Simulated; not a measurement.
## Band gap of HfIN (layers cut from the bulk crystal) from density functionals to GW

Aim: the gap of HfIN (layers cut from the bulk crystal) at several levels of theory on one structure, with the time that each takes.

Calculated with an electronic-structure code; density functionals, hybrids and G0W0, plane waves, PAW.

**1. Starting point**

The cell holds 6 atoms: 2 I, 2 Hf and 2 N. Cell: a = 3.641 Å, b = 3.641 Å, c = 36.900 Å, α = 90.0°, β = 90.0°, γ = 120.0°. It derives from HfIN. Vacuum lies along c.

The structure was relaxed with PBEsol-D3(BJ). At the settings of the band run the largest force is still 0.11 eV/Å. The runs that relaxed it are not among those shown. Spin-orbit coupling is left out unless a step names it. The Coulomb interaction is cut off across the vacuum.

**2. PBEsol on the 6×6×1 mesh**

The cheap functional maps the bands first; the places of the edges decide which points the dearer methods must see.

This step: DFT, PBEsol, plane waves, PAW; PAW set soft_1.

File input.yaml:

```yaml
crystal:
  lattice:
    - [3.6411327964, 0.0, 0.0]
    - [-1.8205663982, 3.1533135003, 0.0]
    - [0.0, 0.0, 36.9]
  atoms:
    - { symbol: I, position: [0.6069530733, 0.3930469267, 0.406882821] }
    - { symbol: Hf, position: [0.27361974, 0.72638026, 0.4657295367] }
    - { symbol: "N", position: [0.9402864067, 0.0597135933, 0.4764556396] }
    - { symbol: "N", position: [0.27361974, 0.72638026, 0.5235443604] }
    - { symbol: Hf, position: [0.9402864067, 0.0597135933, 0.5342704633] }
    - { symbol: I, position: [0.6069530733, 0.3930469267, 0.593117179] }
  periodic: [true, true, false]
kpoints:
  mp_grid: { grid: [6, 6, 1] }
  band_path:
    path:
      - [0, 0, 0]
      - [0.5, 0, 0]
      - [0.3333333333333, 0.3333333333333, 0]
      - [0, 0, 0]
    npoints: 10
hamiltonian:
  xc: pbesol
  pseudopotentials: { kind: paw, paw: { folder: soft_1 }, xc_functional: pbe }
scf:
  occupations: { method: fermi_dirac, width: 0.02 }
  n_extra_bands: 6
output:
  eigenvalues: true
  forces: true
  stress: true
  write_density: true
  write_potential: true
  elf: true
  volumetric_format: npy
```

Launch:

```
$ dft run input.yaml --threads 2 --pin off --max-ram 92160MiB --backend cuda --events-out ev --progress --plain --runs-dir out --devices 1 --max-vram 13GiB
```

Numbers of over 12 decimals in the logs are rounded to 6 here.

The program printed:

```text
scf.n_extra_bands = 6 over 48 filled bands (N_el = 96.0): the run solves 54 bands
GPUs: using 1 of 1 available (devices: 1).
Engine: dft, x86_64-unknown-linux-gnu
Pseudopotentials: kind: paw
Pseudopotential: I, paw, valence charge 17, recommended cutoff 420 eV (normal), soft_1/I.paw
Pseudopotential: Hf, paw, valence charge 26, recommended cutoff 420 eV (normal), soft_1/Hf.paw
Pseudopotential: N, paw, valence charge 5, recommended cutoff 420 eV (normal), soft_1/N.paw
Functional definition: PBEsol
  exchange = pbesol_x
  correlation = pbesol_c
device memory: the entry about to start is reckoned to put 4.1 GiB on a device that reports 59.1 GiB free (of which the cap on the GPU budget leaves the run 13.0 GiB)
GPU FFT provider: cuFFT
GPU libraries: cuBLAS 13.8.2, cuFFT 12.4.0, cuSOLVER 12.3.4
Crystal: 6 atoms, lattice volume = 423.672 Å³
Basis set: ecut = 420 eV, 8163 PW (Γ), exchange–correlation on 50×50×500 points (8 copies of the dense FFT grid, shifted against one another)
Bands: 54, of which v1, the nominal top of the filled ones, is band 48 counted from 1 (47 counted from 0)
Symmetry: 12 space group operations
Space group: P-3m1 (ITA 164), of the structure as read, at distance tolerance 7.5e-5 Å
k-points: 7 of 36
Non-local potential: I, projectors of the file, l = 0: 2, l = 1: 2, l = 2: 2, l = 3: 1
Non-local potential: Hf, projectors of the file, l = 0: 3, l = 1: 2, l = 2: 2, l = 3: 3
Non-local potential: N, projectors of the file, l = 0: 2, l = 1: 2, l = 2: 1
PAW form: soft (Blöchl's): semilocal exchange-correlation on the pseudo side does not see the compensation charge
PAW frozen core: I, regenerated for the run's functional, and the local potential with it (the file was generated under x = pbe(κ = 0.804, μ = 0.219515), c = pbe(β = 0.066725))
PAW frozen core: Hf, regenerated for the run's functional, and the local potential with it (the file was generated under x = pbe(κ = 0.804, μ = 0.219515), c = pbe(β = 0.066725))
PAW frozen core: N, regenerated for the run's functional, and the local potential with it (the file was generated under x = pbe(κ = 0.804, μ = 0.219515), c = pbe(β = 0.066725))
PAW one-centre angular grid: I, 590 points (default); XC on 64 Gauss nodes
PAW one-centre angular grid: Hf, 590 points (default); XC on 64 Gauss nodes
PAW one-centre angular grid: N, 110 points (default); XC on 64 Gauss nodes
Initial density: superposition of atomic densities (neutral atoms: chi_scale 0, normalization atom)
Initial wavefunctions: pseudopotential atomic-orbital guess
GPU buffer pool allocated for 156250 grid points (all kernels)
GPU transforms: local potential and band sums: pruned to the plane-wave sphere, on 25×25×250
Functional: x = pbesol(κ = 0.804, μ = 0.123457), c = pbesol(β = 0.046)
SCF iter   1: F=—  HF=-46834.827197 eV  |F-HF|=—  |Δ(HF+E_count)|=         —  Δρ=6.36e-2  dr2=2.88e1  ethr=3.10e-3  ⟨swp⟩=11.6  Hψ=2025  notcnv=0
preconditioner: auto → LDOS  [insulator: Δε(μ)=0.128 eV  Ē_g=11.977 eV  σ=0.020 eV  W_gap=0.92  n_scr=78 (ndim 8)  ℏωp=14.0 eV  f_vac=0.713  D(μ)=0.44/eV (n_scr^D=4)  ε∞_Penn≈2.4  β→1.0]
SCF iter   2: F=—  HF=-46843.924097 eV  |F-HF|=—  |Δ(HF+E_count)|=    9.10e0  Δρ=1.15e-1  dr2=8.51e1  ethr=3.10e-3  ⟨swp⟩=6.9  Hψ=1109  notcnv=0  defer=11  recentre
SCF iter   3: F=—  HF=-46828.419514 eV  |F-HF|=—  |Δ(HF+E_count)|=    1.55e1  Δρ=1.25e-2  dr2=1.12e0  ethr=3.10e-3  ⟨swp⟩=5.3  Hψ=1218  notcnv=0  defer=8
SCF iter   4: F=—  HF=-46828.238329 eV  |F-HF|=—  |Δ(HF+E_count)|=   1.81e-1  Δρ=4.74e-3  dr2=6.55e-1  ethr=1.16e-3  ⟨swp⟩=4.3  Hψ=860  notcnv=0  defer=11
SCF iter   5: F=—  HF=-46828.188985 eV  |F-HF|=—  |Δ(HF+E_count)|=   4.93e-2  Δρ=3.18e-3  dr2=3.77e-1  ethr=6.82e-4  ⟨swp⟩=5.9  Hψ=892  notcnv=0  defer=11
SCF iter   6: F=—  HF=-46828.143111 eV  |F-HF|=—  |Δ(HF+E_count)|=   4.59e-2  Δρ=1.42e-3  dr2=8.51e-2  ethr=3.93e-4  ⟨swp⟩=3.9  Hψ=513  notcnv=0  defer=12
SCF iter   7: F=—  HF=-46828.132869 eV  |F-HF|=—  |Δ(HF+E_count)|=   1.02e-2  Δρ=5.88e-4  dr2=5.63e-3  ethr=8.87e-5  ⟨swp⟩=4.3  Hψ=633  notcnv=0  defer=12
SCF iter   8: F=—  HF=-46828.132765 eV  |F-HF|=—  |Δ(HF+E_count)|=   1.04e-4  Δρ=3.28e-4  dr2=7.34e-4  ethr=5.87e-6  ⟨swp⟩=2.9  Hψ=789  notcnv=0  defer=12
SCF iter   9: F=—  HF=-46828.132497 eV  |F-HF|=—  |Δ(HF+E_count)|=   2.69e-4  Δρ=9.66e-5  dr2=4.86e-5  ethr=7.64e-7  ⟨swp⟩=3.1  Hψ=812  notcnv=0  defer=12
SCF iter  10: F=—  HF=-46828.132771 eV  |F-HF|=—  |Δ(HF+E_count)|=   2.74e-4  Δρ=2.83e-5  dr2=4.97e-6  ethr=5.06e-8  ⟨swp⟩=3.4  Hψ=894  notcnv=0  defer=12
SCF iter  11: F=—  HF=-46828.132770 eV  |F-HF|=—  |Δ(HF+E_count)|=   9.45e-7  Δρ=1.68e-5  dr2=1.35e-6  ethr=5.18e-9  ⟨swp⟩=3.6  Hψ=868  notcnv=0  defer=12
SCF iter  12: F=—  HF=-46828.132770 eV  |F-HF|=—  |Δ(HF+E_count)|=   3.51e-7  Δρ=6.47e-6  dr2=1.17e-7  ethr=1.41e-9  ⟨swp⟩=3.1  Hψ=816  notcnv=0  defer=12
SCF iter  13: F=-46828.132770 eV  HF=-46828.132770 eV  |F-HF|=1.24e-8  |Δ(HF+E_count)|=   7.89e-9  Δρ=2.47e-6  dr2=1.99e-8  ethr=1.04e-10  ⟨swp⟩=29.3  Hψ=4872  notcnv=0
SCF 1 converged in 13 iterations: F = -46828.132770 eV  dr2 = 1.99e-8
[...]
device memory: the entry about to start is reckoned to put 2.9 GiB on a device that reports 55.4 GiB free (of which the cap on the GPU budget leaves the run 13.0 GiB)
NSCF: frozen V_eff on 31 k-points
SCF converged after 13 iterations
Free energy (F): -46828.132770 eV
Harris-Foulkes:  -46828.132770 eV  (|F-HF|=1.24e-8)
Internal energy: -46828.132770 eV  (E = F + TS)
E sigma→0 (E₀):  -46828.132770 eV
Fermi energy:    -4.469896 eV
--- Per-component energies (eV) ---
  E_band       = -2502.365627
  E_kinetic    = 1393.743051
  E_local      = -494812.410241  (includes V_loc(G=0)·N_el)
  E_nonlocal   = 443.402688
  E_hartree    = 246091.517923
  E_xc         = -862.968789
  E_vxc        = -883.240075  (∫ρ·V_xc dr)
  E_paw        = -24809.386257  (= ΣΔE_a)
  E_vpaw       = -826.885426  (= ΣTr[D̂ρ^β])
  E_aug_tail   = -0.003141  (compensation charges beyond the density's cutoff)
  E_ewald      = 225724.589414
  E_core_change = 3.382582  (= ΣΔE_core)
  E_smearing   = -0.000000  (= −TS)
  E_closure    = 0.000000  (closes the sum)
  Σ components = -46828.132770   (vs F -46828.132770, Δ=0.00e0)
--- Forces (eV/Å), atoms counted from 1 ---
  atom   1  I      0.00000000     0.00000000    -0.11063323
  atom   2  Hf    -0.00000000     0.00000000    -0.05135812
  atom   3  N      0.00000000    -0.00000000    -0.00959430
  atom   4  N      0.00000000     0.00000000     0.00959430
  atom   5  Hf    -0.00000000    -0.00000000     0.05135812
  atom   6  I      0.00000000    -0.00000000     0.11063323
  max |Σ_I F_I| component: 6.48e-17 eV/Å
--- 2D stress c σ (N/m, compression-positive) ---
        2.251721       0.000000       0.000000
        0.000000       2.251721       0.000000
        0.000000       0.000000       0.000000
  P = ½ c Tr σ = 2.2517 N/m
--- Band table (eV; the first three rows and the last of 7) ---
  k-point 0: bands = [... 44 lower, -5.0645, -5.0645, -4.9121, -4.9121, -2.8013, -2.7281, -2.7281, -1.5991, ... 2 higher]
  k-point 1: bands = [... 44 lower, -6.5986, -5.6847, -5.6311, -5.3575, -2.5663, -2.4348, -1.9230, -1.2076, ... 2 higher]
  k-point 2: bands = [... 44 lower, -7.3323, -6.3528, -6.3359, -6.0691, -2.2285, -2.1818, -1.7971, -1.1927, ... 2 higher]
  k-point 6: bands = [... 44 lower, -8.0793, -7.2516, -7.2516, -6.2044, -4.0277, -2.7021, -1.4469, -1.4469, ... 2 higher]
```

The job ended after 14 s (1 × NVIDIA H100 80GB HBM3 (shared by 6 runs) with 2 threads of AMD EPYC 7R13 (Zen 3), shared host; peak memory 1.1 GiB; 11 s of CPU time).

The column dr2 measures how far the density is from self-consistency, as an energy; F and HF (Harris–Foulkes) agree once it is small.

Numbers from this step:

| Item | Value |
| --- | --- |
| filled bands | 48 |
| gap | 0.8845 eV |
| valence top at | Γ |
| conduction bottom at | K |
| least direct gap | 2.111 eV |
| cell height | 36.9 Å |
| thickness between outer atoms | 6.872 Å |
| ionisation potential (top face) | 4.912 eV |
| electron affinity (top face) | 4.028 eV |

The gap is indirect, with the least direct gap 1.23 eV higher.

**3. PBEsol+SOC on the 6×6×1 mesh**

The many-body steps leave out spin-orbit coupling, so its effect is taken from a two-component run, with twice the bands.

This step: DFT, PBEsol with spin-orbit coupling, plane waves, PAW; PAW set soft_1.

input.yaml, the sections that differ from step 2:

```yaml
kpoints:
  mp_grid: { grid: [6, 6, 1] }
  band_path:
    path: [[0.0, 0.0, 0.0], [0.5, 0.0, 0.0], [0.3333333333, 0.3333333333, 0.0]]
    npoints: 1
hamiltonian:
  xc: pbesol
  pseudopotentials: { kind: paw_fr, paw: { folder: soft_1 }, xc_functional: pbe }
scf:
  occupations: { method: fermi_dirac, width: 0.02 }
  n_extra_bands: 12
magnetization:
  noncollinear: true
  spin_orbit: true
# crystal, output: as in step 2
```

The program printed:

```text
[...]
GPUs: using 1 of 1 available (devices: 1).
[...]
non-collinear run that drives no moment, with spin-orbit: no starting moment large enough to seed its density (crystal.atoms[].spin), no starting occupations that ask for one, no magnetisation constraint and no magnetic field, so the semilocal B_xc is pinned to zero
[...]
GPU FFT provider: cuFFT
GPU libraries: cuBLAS 13.8.2, cuFFT 12.4.0, cuSOLVER 12.3.4
Crystal: 6 atoms, lattice volume = 423.672 Å³
Basis set: ecut = 420 eV, 8163 PW (Γ), exchange–correlation on 50×50×500 points (8 copies of the dense FFT grid, shifted against one another)
Bands: 108, of which v1, the nominal top of the filled ones, is band 96 counted from 1 (95 counted from 0)
Symmetry: 12 space group operations + 12 with time reversal
[...]
k-points: 7 of 36
[...]
atom   3  N      0.00000000    -0.00000000    -0.00952026
  atom   4  N      0.00000000     0.00000000     0.00952026
  atom   5  Hf     0.00000000    -0.00000000     0.01765527
  atom   6  I     -0.00000000    -0.00000000     0.11615989
  max |Σ_I F_I| component: 1.39e-17 eV/Å
--- 2D stress c σ (N/m, compression-positive) ---
        2.091964       0.000000       0.000000
        0.000000       2.091964       0.000000
        0.000000       0.000000       0.000000
  P = ½ c Tr σ = 2.0920 N/m
--- Band table (eV; the first three rows and the last of 7) ---
  k-point 0: bands = [... 92 lower, -4.6675, -4.6675, -4.4871, -4.4871, -2.8595, -2.8595, -2.6662, -2.6662, ... 8 higher]
  k-point 1: bands = [... 92 lower, -5.4947, -5.4947, -5.2009, -5.2009, -2.5475, -2.5475, -2.4205, -2.4205, ... 8 higher]
  k-point 2: bands = [... 92 lower, -6.2300, -6.2300, -5.9267, -5.9267, -2.2643, -2.2643, -2.1230, -2.1230, ... 8 higher]
  k-point 6: bands = [... 92 lower, -7.1134, -7.1134, -6.1741, -6.1741, -4.0177, -4.0177, -2.6620, -2.6620, ... 8 higher]
  ° read free of the cell's end (the report's vacuum.weakly_bound_levels)
[key lines of the parts left out:]
SCF converged after 11 iterations
Magnetization: |M| = 0.0000 μB,  M = (+0.0000, +0.0000, +0.0000) μB
Free energy (F): -46870.514971 eV
Fermi energy:    -4.259341 eV
```

Wall time 16 s (1 × NVIDIA H100 80GB HBM3 (shared by 6 runs) with 2 threads); peak memory 1.4 GiB.

Numbers from this step:

```
gap                             : 0.4694 eV
valence top at                  : Γ
conduction bottom at            : K
least direct gap                : 1.628 eV
cell height                     : 36.9 Å
thickness between outer atoms   : 6.872 Å
ionisation potential (top face) : 4.487 eV
electron affinity (top face)    : 4.018 eV
```

The gap stands −0.42 eV against PBEsol.

**4. HSE06 on the 6×6×1 mesh**

The screened hybrid is the usual rung above semilocal functionals: a quarter of exact exchange, cut off beyond a few ångström.

This step: DFT, HSE06, plane waves, PAW; PAW set soft_1.

Edit input.yaml of step 3 so:

```diff
@@ -19,14 +19,9 @@
 hamiltonian:
-  xc: pbesol
-  pseudopotentials: { kind: paw_fr, paw: { folder: soft_1 }, xc_functional: pbe }
+  xc: hse06
+  pseudopotentials: { kind: paw, paw: { folder: soft_1 } }
 scf:
-  occupations: { method: fermi_dirac, width: 0.02 }
-  n_extra_bands: 12
-magnetization:
-  noncollinear: true
-  spin_orbit: true
+  occupations: { method: fixed }
+  n_extra_bands: 6
 output:
   eigenvalues: true
-  forces: true
-  stress: true
   write_density: true
```

The program printed:

```text
[...]
GPUs: using 1 of 1 available (devices: 1).
[...]
davidson cushion auto → on  (no smearing: the cushion is to keep the highest requested band from converging to the state above it; pin scf.eigensolver.cushion to override)
[...]
GPU FFT provider: cuFFT
GPU libraries: cuBLAS 13.8.2, cuFFT 12.4.0, cuSOLVER 12.3.4
Crystal: 6 atoms, lattice volume = 423.672 Å³
Basis set: ecut = 420 eV, 8163 PW (Γ)
[...]
k-point 0: bands = [... 44 lower, -5.5869, -5.5869, -5.4446, -5.4446, -2.4841, -2.2124, -2.2124, -1.2258, ... 2 higher]
  k-point 1: bands = [... 44 lower, -7.2225, -6.3191, -6.1675, -5.9117, -2.0910, -1.9360, -1.4952, -0.6760, ... 2 higher]
  k-point 2: bands = [... 44 lower, -8.1071, -7.0528, -6.9419, -6.6842, -1.7412, -1.6643, -1.3446, -0.7650, ... 2 higher]
  k-point 6: bands = [... 44 lower, -8.7862, -8.0577, -8.0577, -6.9790, -3.7042, -2.2344, -0.9323, -0.9323, ... 2 higher]
  the weakly bound empty levels are not read free of the cell's end (exact_exchange)
[key lines of the parts left out:]
Free energy (F): -47256.744890 eV
Fermi energy:    -5.444568 eV
```

It took 49 s on 1 × NVIDIA H100 80GB HBM3 (shared by 6 runs) with 2 threads; peak memory 2 GiB; 46 s of CPU time.

This step gave:

```
gap                             : 1.740 eV
valence top at                  : Γ
conduction bottom at            : K
least direct gap                : 2.960 eV
ionisation potential (top face) : 5.445 eV
electron affinity (top face)    : 3.704 eV
```

The gap stands +0.86 eV against PBEsol.

**5. G0W0@PBEsol, 6×6×1 mesh, 504 empty bands, screening to 65 eV, PAW set soft_1 files**

G0W0 replaces the xc potential by the self-energy, built once from these orbitals. Only a window of levels is corrected, while the sums run over the empty bands that the input names. This step takes PAW set soft_1 files.

This step: G0W0 on PBEsol, plane waves, PAW; PAW set soft_1.

Edit input.yaml of step 4 so:

```diff
@@ -15,16 +15,13 @@
   mp_grid: { grid: [6, 6, 1] }
-  band_path:
-    path: [[0.0, 0.0, 0.0], [0.5, 0.0, 0.0], [0.3333333333, 0.3333333333, 0.0]]
-    npoints: 1
 hamiltonian:
-  xc: hse06
-  pseudopotentials: { kind: paw, paw: { folder: soft_1 } }
+  xc: pbesol
+  pseudopotentials: { kind: paw, paw: { folder: soft_1 }, xc_functional: pbe }
 scf:
   occupations: { method: fixed }
-  n_extra_bands: 6
-output:
-  eigenvalues: true
-  write_density: true
-  write_potential: true
-  elf: true
-  volumetric_format: npy
+  convergence: { dr2_threshold: 1.0e-10 }
+gw:
+  n_empty_bands: 504
+  ecut_chi: 65.0
+  qp_bands: [v2, c2]
+  qp_kpoints: band_edges
+  screening: { model: contour_deformation }
```

The program printed:

```text
GPUs: using 1 of 1 available (devices: 1).
[...]
GPU FFT provider: cuFFT
GPU libraries: cuBLAS 13.8.2, cuFFT 12.4.0, cuSOLVER 12.3.4
Crystal: 6 atoms, lattice volume = 423.672 Å³
Basis set: ecut = 420 eV, 8163 PW (Γ)
Bands: 58, of which v1, the nominal top of the filled ones, is band 48 counted from 1 (47 counted from 0)
[... 1 set-up line as in the run before ...]
[...]
k-points: 7 of 36
[...]
1    50     -2.4348   -11.7148    -4.3575   -17.0745  0.7800    -1.4130    -1.4327  root
[...]
6    47     -7.2516   -19.9645     2.9337   -16.6283  0.7494    -7.6579    -7.6541  root
     6    48     -6.2042   -21.8258     2.9989   -18.6778  0.7600    -6.3536    -6.3533  root
     6    49     -4.0276   -11.4397    -3.6195   -15.9962  0.7905    -3.0775    -3.0905  root
     6    50     -2.7020   -10.6145    -4.3765   -15.9526  0.7864    -1.7217    -1.7405  root
[key lines of the parts left out:]
SCF converged after 15 iterations
Free energy (F): -46828.132806 eV
Fermi energy:    -4.912079 eV
```

Wall time 58 s (1 × NVIDIA H100 80GB HBM3 (shared by 6 runs) with 2 threads); peak memory 2.1 GiB.

This step gave:

```
bands summed                                 : 552
plane waves in the screening matrix          : 547
G0W0 gap on the mesh                         : 2.371 eV
k of the valence top                         : 0, 0, 0
k of the conduction bottom                   : 0.3333, 0.3333, 0
starting gap on the mesh                     : 0.8845 eV
least direct G0W0 gap on the computed points : 3.263 eV
```

The gap on the mesh goes from 0.88 eV to 2.37 eV, a correction of +1.49 eV. Between the two edge states, bare exchange in place of the xc potential would open the gap by 6.66 eV, and correlation takes back 5.18 eV.

**6. The ladder**

Times are wall times on 1 × NVIDIA H100 80GB HBM3 (shared by 6 runs) with 2 threads of AMD EPYC 7R13 (Zen 3), shared host, good to a factor of about two. G0W0 rows are gaps on the mesh, lowered by the amount that the mesh misses the start's edges, a rough step that assumes the same correction there, and left as they are where G0W0 moved an edge. Each GW time includes its own self-consistent start, and the row with a band path holds that path's cost.

```
      level   mesh  empty bands, cutoff  gap (eV)  least direct gap (eV)  time
     PBEsol  6×6×1                    -      0.88                   2.11  14 s
 PBEsol+SOC  6×6×1                    -      0.47                   1.63  16 s
      HSE06  6×6×1                    -      1.74                   2.96  49 s
G0W0@PBEsol  6×6×1           504, 65 eV      2.37                      -  58 s
```

**7. What came out**

```yaml
pbesol: 0.88 eV
pbesol_soc: 0.47 eV
hse06: 1.74 eV
g0w0_pbesol: 2.37 eV (552 bands)
how_g0w0_is_read: gap on the mesh, lowered by the amount that the mesh misses the start's edges, a rough step that assumes the same correction there
known_limits: not at the basis limit; coarse mesh for a sheet; no spin-orbit coupling
```

In words: No functional comes within 0.25 eV of G0W0@PBEsol. Of the functionals, HSE06 lies nearest G0W0@PBEsol (−0.63 eV). Spin-orbit coupling changes the PBEsol gap by −0.42 eV; only rows marked SOC hold it. Bands and cutoff are finite, so the gap is not at the basis limit. The miss can reach some tenths of an eV and take either sign; the mesh is an error of its own. The mesh in the plane is coarse for a sheet; gap and any exciton binding can still move on denser ones.

[Paths, hosts, dates, memory and timing lines, banners, echoed tables and standing remarks are left out of the program output.]

[Logs are printed without paths, hosts, clocks, repeated set-up lines and the standing remarks that a program may print on its own settings, such as how far it seeks lower states.]

[Runs of the session that timed out or met a known fault of the program may be left out.]

[Cells called generated may have been cut or substituted from an entry of the Crystallography Open Database or the Materials Project.]

[Hosts, paths, dates, database ids (printed as entryN), source tags and the programs' standing remarks are cut or masked in the printed files.]
